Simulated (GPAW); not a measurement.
**CaF2 (Fm-3m): refractive index against wavelength**

The refractive index of CaF2 (Fm-3m) below the direct gap (7.54 eV on the mesh) is read from one computed spectrum, n = √(Re ε).

Cell: a, b, c = 3.862, 3.862, 3.862 Å (primitive vectors), 3 atoms.

Method: GPAW 26.7.0, PBE, RPA, k-mesh 10×10×10, local fields up to 70 eV, Lorentzian half width 0.12 eV.

Launch of the response step: `OMP_NUM_THREADS=1 python df.py`. The run took 73 s, its band step included, on 1 thread of Arm Neoverse V1, on a shared host.

| wavelength (nm) | photon energy E (eV) | n |
| --- | --- | --- |
| 532 | 2.331 | 1.4831 |
| 450 | 2.755 | 1.4888 |
| 405 | 3.061 | 1.4937 |
| 365 | 3.397 | 1.4999 |
| 308 | 4.025 | 1.5140 |
| 266 | 4.661 | ? |
| 248 | 4.999 | 1.5445 |

In the single-oscillator model n² − 1 = E₀E_d/(E₀² − E²), so 1/(n² − 1) = E₀/E_d − E²/(E₀E_d) is linear in E².

Working, on the rows shown:

| x = E² (eV²) | y = 1/(n² − 1) |
| --- | --- |
| 5.43137 | 0.833621 |
| 7.59115 | 0.822013 |
| 9.37179 | 0.812256 |
| 11.5384 | 0.800192 |
| 16.2043 | 0.773876 |
| 24.9936 | 0.721771 |

Means: x̄ = 12.522, ȳ = 0.79395. Σ(x − x̄)(y − ȳ) = -1.458, Σ(x − x̄)² = 254.6. Slope = -1.458 / 254.6 = -0.005725; intercept = ȳ − slope · x̄ = 0.86565. Turned back into n, the line misses the rows shown by at most 0.00056.

**Question.** Fill in the last column of the withheld row.

**Answer.** At x = 21.725 the line gives y = 0.74126, that is 1.5327. The run gave 1.5325, so the interpolation is off by 0.00016, 0.3 % of the range in the table.

Refitted with all rows, the slope is -0.005719 and the intercept 0.86559. These give E₀ = √(intercept/−slope) = 12.30 eV and E_d = E₀/intercept = 14.2 eV; E₀ is 1.6 times the direct gap. The electronic limit at long wavelengths, without lattice vibrations, is n = √(1 + 1/intercept) = 1.468. Excitons are left out; PBE gaps are as a rule too small. The values come from a sum over the points of one k-mesh and carry its error, which grows as the direct gap shrinks. This version of GPAW has incomplete matrix elements in the optical limit, which can lower ε − 1 by up to a tenth where first-row anions or d states rule.
